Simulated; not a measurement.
# Charge state +2 of V_O-Zn_Mg in MgO (Fm-3m), part 2 of 2

How does the lattice of MgO (Fm-3m) respond to V_O-Zn_Mg at charge +2, and which states lie at the filling edge? The model is a cell of 54 host atoms with 1 site emptied and Zn put on another atom's site.

Plane-wave PAW DFT, r2SCAN; relaxation and single points of a defect supercell at fixed charge in a uniform background.

So far: Set-up; Relaxing the atoms, r2SCAN.

### Step 3. Single point on the relaxed structure

Level of this step: plane-wave PAW DFT, r2SCAN; single point of a charged defect supercell on the structure relaxed with r2SCAN; PAW set soft_1.

Defect states can disperse in a cell of this size, so the energy is taken again at a 2×2×2 shifted mesh, on the relaxed structure. This run also reports how far each state near the gap is spread.

The sampling is now a 2×2×2 shifted mesh.

Input file qp2.point/input.yaml:

```yaml
crystal:
  checkpoint: "../qp2.relax.run"
  host: checkpoint
total_charge: 2
basis:
  ecutwfc: 500
  xc_grid: 2
hamiltonian:
  xc: r2scan
  pseudopotentials: { kind: paw, paw: { folder: soft_1 } }
kpoints:
  mp_grid: { grid: [2, 2, 2], shift: [0.5, 0.5, 0.5] }
scf:
  occupations: { method: fermi_dirac, width: 0.01 }
  max_iter: 60
output:
  forces: true
  eigenvalues: true
  charged_corrections:
    epsilon: 3.24
    static_epsilon: 10.37
    defect_position: [0.416667, 0.583333, 0.583333]
  eigenstates: { localisation: true }
  populations: true
checkpoint:
  read: "../qp2.relax.run"
  write: "../qp2.point.run"
  compress: false
  write_wavefunctions: false
  write_every: 100000
```

Launch:

```bash
$ dft run input.yaml --threads 4 --pin off --max-ram 15073MiB --backend cpu --events-out ev --progress --plain --runs-dir out
```

Numbers of over 12 decimals in the logs are rounded to 6 here.

Output:

```text
[...]
crystal.checkpoint: the structure is that of <dir>, a `relax` run, at its step 5: its result, under r2scan at a charge of 2 e; 53 atoms read, 0 with a starting moment; crystal.structure_sha256 for this input is
[...]
Crystal: 53 atoms, lattice volume = 502.776 Å³
Basis set: ecut = 500 eV, 12675 PW (Γ), exchange–correlation on 144×144×144 points (8 copies of the dense FFT grid, shifted against one another)
Bands: 266, of which v1, the nominal top of the filled ones, is band 213 counted from 1 (212 counted from 0)
Symmetry: 1 space group operations
[...]
k-points: 4 of 8 (time reversal used)
[...]
Stability of the state it starts from, as read at its close in the unpolarized treatment: not read negative (Ritz values of 1 − χ₀K, real part plus size of imaginary part, from 1.1 to 1.4, by its mixing steps under no symmetry)
[...]
SCF iter   7: F=-68299.049176 eV  HF=-68299.049176 eV  |F-HF|=2.06e-8  |Δ(HF+E_count)|=   7.31e-8  Δρ=4.54e-6  dr2=5.74e-8  dr2_τ=8.01e-9  ethr=2.35e-11  ⟨swp⟩=7.5  Hψ=4454  notcnv=0
SCF 1 converged in 7 iterations: F = -68299.049176 eV  dr2 = 5.74e-8
[...]
SCF converged after 7 iterations
Free energy (F): -68299.049176 eV
[...]
Internal energy: -68299.049176 eV  (E = F + TS)
E sigma→0 (E₀):  -68299.049176 eV
Fermi energy:    9.122422 eV
[...]
--- Forces (eV/Å), atoms counted from 1 ---
  atom   1  Mg     0.00291412     0.00104141     0.00115625
  atom   2  O     -0.00123975    -0.00673511    -0.00603130
  [... 7 atoms left out ...]
  atom  10  O      0.00766062    -0.00953460    -0.00752225
  [... 1 atom left out ...]
  atom  12  O      0.00801027     0.02786264     0.00599852
  [... 3 atoms left out ...]
  atom  16  O      0.00959047    -0.00257347     0.01259060
  [... 11 atoms left out ...]
  atom  28  Mg    -0.00467493    -0.00520702     0.02863274
  atom  29  O     -0.00060032     0.00289400    -0.04355089
  [... 2 atoms left out ...]
  atom  32  Mg    -0.00396224     0.02923976    -0.00471909
  atom  33  O      0.00035928    -0.02936965     0.00655849
  atom  34  Zn    -0.02083141     0.01177839     0.01847764
  [... 11 atoms left out ...]
  atom  46  Mg     0.00800025    -0.02926176     0.00672823
  [... 3 atoms left out ...]
  atom  50  Mg     0.00788838     0.00511640    -0.02979707
  [... 3 atoms left out ...]
  max |Σ_I F_I| component: 1.27e-2 eV/Å
--- Charged-cell corrections in eV (Makov–Payne, q = +2.000 e, ε = 3.240 of the electrons, 10.370 with the ions) ---
[...]
E_corr1          = +3.228629  (monopole, q²α_M/2εL)
  F Makov-Payne    = n/a  (the rows are of the electrons' constant alone; dft place-levels tells what screens the charge)
[...]
--- Band table (eV) ---
[...]
[... further k-points left out ...]
--- Löwdin populations: 53 sites ---
  site symbol       q [e]
     0     Mg      8.4188
     1      O      7.4122
  [... 7 atoms left out ...]
     9      O      7.3996
  [... 1 atom left out ...]
    11      O      7.3714
  [... 3 atoms left out ...]
    15      O      7.3713
  [... 11 atoms left out ...]
    27     Mg      8.4468
    28      O      7.3710
  [... 2 atoms left out ...]
    31     Mg      8.4468
    32      O      7.3712
    33     Zn     10.5587
  [... 11 atoms left out ...]
    45     Mg      8.4468
  [... 3 atoms left out ...]
    49     Mg      8.4468
  [... 3 atoms left out ...]
  spilling = 0.008490 (of n_electrons = 426.000000)
```

Elapsed: 55 s, on 4 threads of Arm Neoverse V2, shared host; peak memory 3.4 GiB; 3.5 min of CPU time.

Under r2SCAN at a 2×2×2 shifted mesh the largest force component on this structure is 0.04 eV/Å.

States next to the filling edge at the first k-point, on the run's own zero (eigenstates.tsv). The participation number counts the atoms that a state is spread over, of 53; bands count from 0.

```
spin  band  energy (eV)  occupation  participation  largest share on  share
both   207        7.180        2.00           23.2               O20   0.09
both   208        7.251        2.00           21.9                O4   0.08
both   209        7.291        2.00           27.0               O35   0.07
both   210        7.509        2.00           26.9                O4   0.06
both   211        7.569        2.00           26.3               O18   0.07
both   212        7.657        2.00            9.8               O33   0.15
both   213       10.574        0.00           13.8              Zn34   0.14
both   214       13.939        0.00           35.1              Zn34   0.10
both   215       14.604        0.00           15.5              Zn34   0.21
both   216       15.320        0.00           25.4              Mg50   0.08
both   217       15.523        0.00           17.8              Mg32   0.10
```

Under r2SCAN at the first k-point of a 2×2×2 shifted mesh, the highest filled state is spread over 10 of 53 atoms, and the lowest empty one, 2.92 eV above it, is spread over 14 of 53 atoms.

Valence electrons by atom (Löwdin), nearest atoms first, with the excess over far atoms of the same element, which can also hold differences between inequivalent host sites (the log counts sites from 0):

```
atom  distance from the centre (Å)  electrons  excess
Zn34                          1.20     10.559       -
 O12                          2.31      7.371  -0.047
 O16                          2.32      7.371  -0.047
 O29                          2.32      7.371  -0.047
 O33                          2.33      7.371  -0.047
Mg28                          2.50      8.447   0.015
Mg32                          2.51      8.447   0.015
Mg46                          2.51      8.447   0.015
```

From the caveats of place-levels on the r2SCAN run of this state at a 2×2×2 shifted mesh, each cut to its opening words:

- charge +2: it parts from the run that its charge is read beside by 2 carriers, of which the mean alone is read, by its potential at epsilon 3.24, taken for that of held [...]
- charge +2: its alignment with the host at atomic sites is doubtful: the cell is too small to show whether the defect's potential has decayed: take a larger one
- charge +2: the far atoms show a dipole or second moment of the defect's charge, for which the correction takes or leaves out 1.178 eV: further moments aren't read, and [...]

### Step 4. What came out

```
charge                                                                 : +2
total moment                                                           : none, the run has no spin polarisation
energy gained in the first finished relaxation of this state as set up : 2.80 eV, from the randomly displaced start
largest displacement from the ideal sites                              : 0.18 Å
atoms nearest to the centre                                            : Zn 1.20, O 2.31, O 2.32, O 2.32, O 2.33, Mg 2.50, Mg 2.51, Mg 2.51, Mg 2.52 Å
correction by place-levels, image charge and alignment (r2SCAN)        : 0.81 eV
highest filled state at the first k-point                              : spread over 10 of 53 atoms
lowest empty state at the first k-point                                : 2.92 eV above it, spread over 14 of 53 atoms
```

At charge +2 the cell relaxes by 2.80 eV from its start (a figure that depends in part on that start) in its first finished relaxation; after the last one (r2SCAN) atoms stand up to 0.18 Å from the ideal sites; at the first k-point the highest filled state is spread over 10 of 53 atoms and the lowest empty one lies 2.92 eV above it. place-levels (r2SCAN) holds charge +2 at 0 μB (lowest) and 2 μB (2.27 eV over the lowest), and puts (+3/+2) at -0.03 eV (with band filling) and (+2/+1) at 1.68 eV above the valence top, with a gap of 5.68 eV. The energy fell by 2.799 eV from the randomly displaced start; against the sites as typed, Mg44 ends farthest off, by 0.18 Å, once the mean shift is taken out. Against a neutral run at the same places, place-levels reads the difference in charge as narrow (0.83 Å where it is widest against the cell, wide from 1.26 Å); the carrier so read can be that of either run. Keep in mind: the images are only 8.9 Å apart; r2SCAN makes the gap too small and tends to spread out bound carriers.

[Logs are printed without paths, hosts, clocks, repeated set-up lines and the standing remarks that a program may print on its own settings, such as how far it seeks lower states.]

[Hosts, paths, dates, database ids (printed as entryN), source tags and the programs' standing remarks are cut or masked in the printed files.]

[A defect's name tells the site on which it was built; relaxed atoms can leave that site.]

[For some hosts the program warned that the k-mesh of the response run may be too coarse for force constants and the static dielectric constant; such warnings are not shown here.]
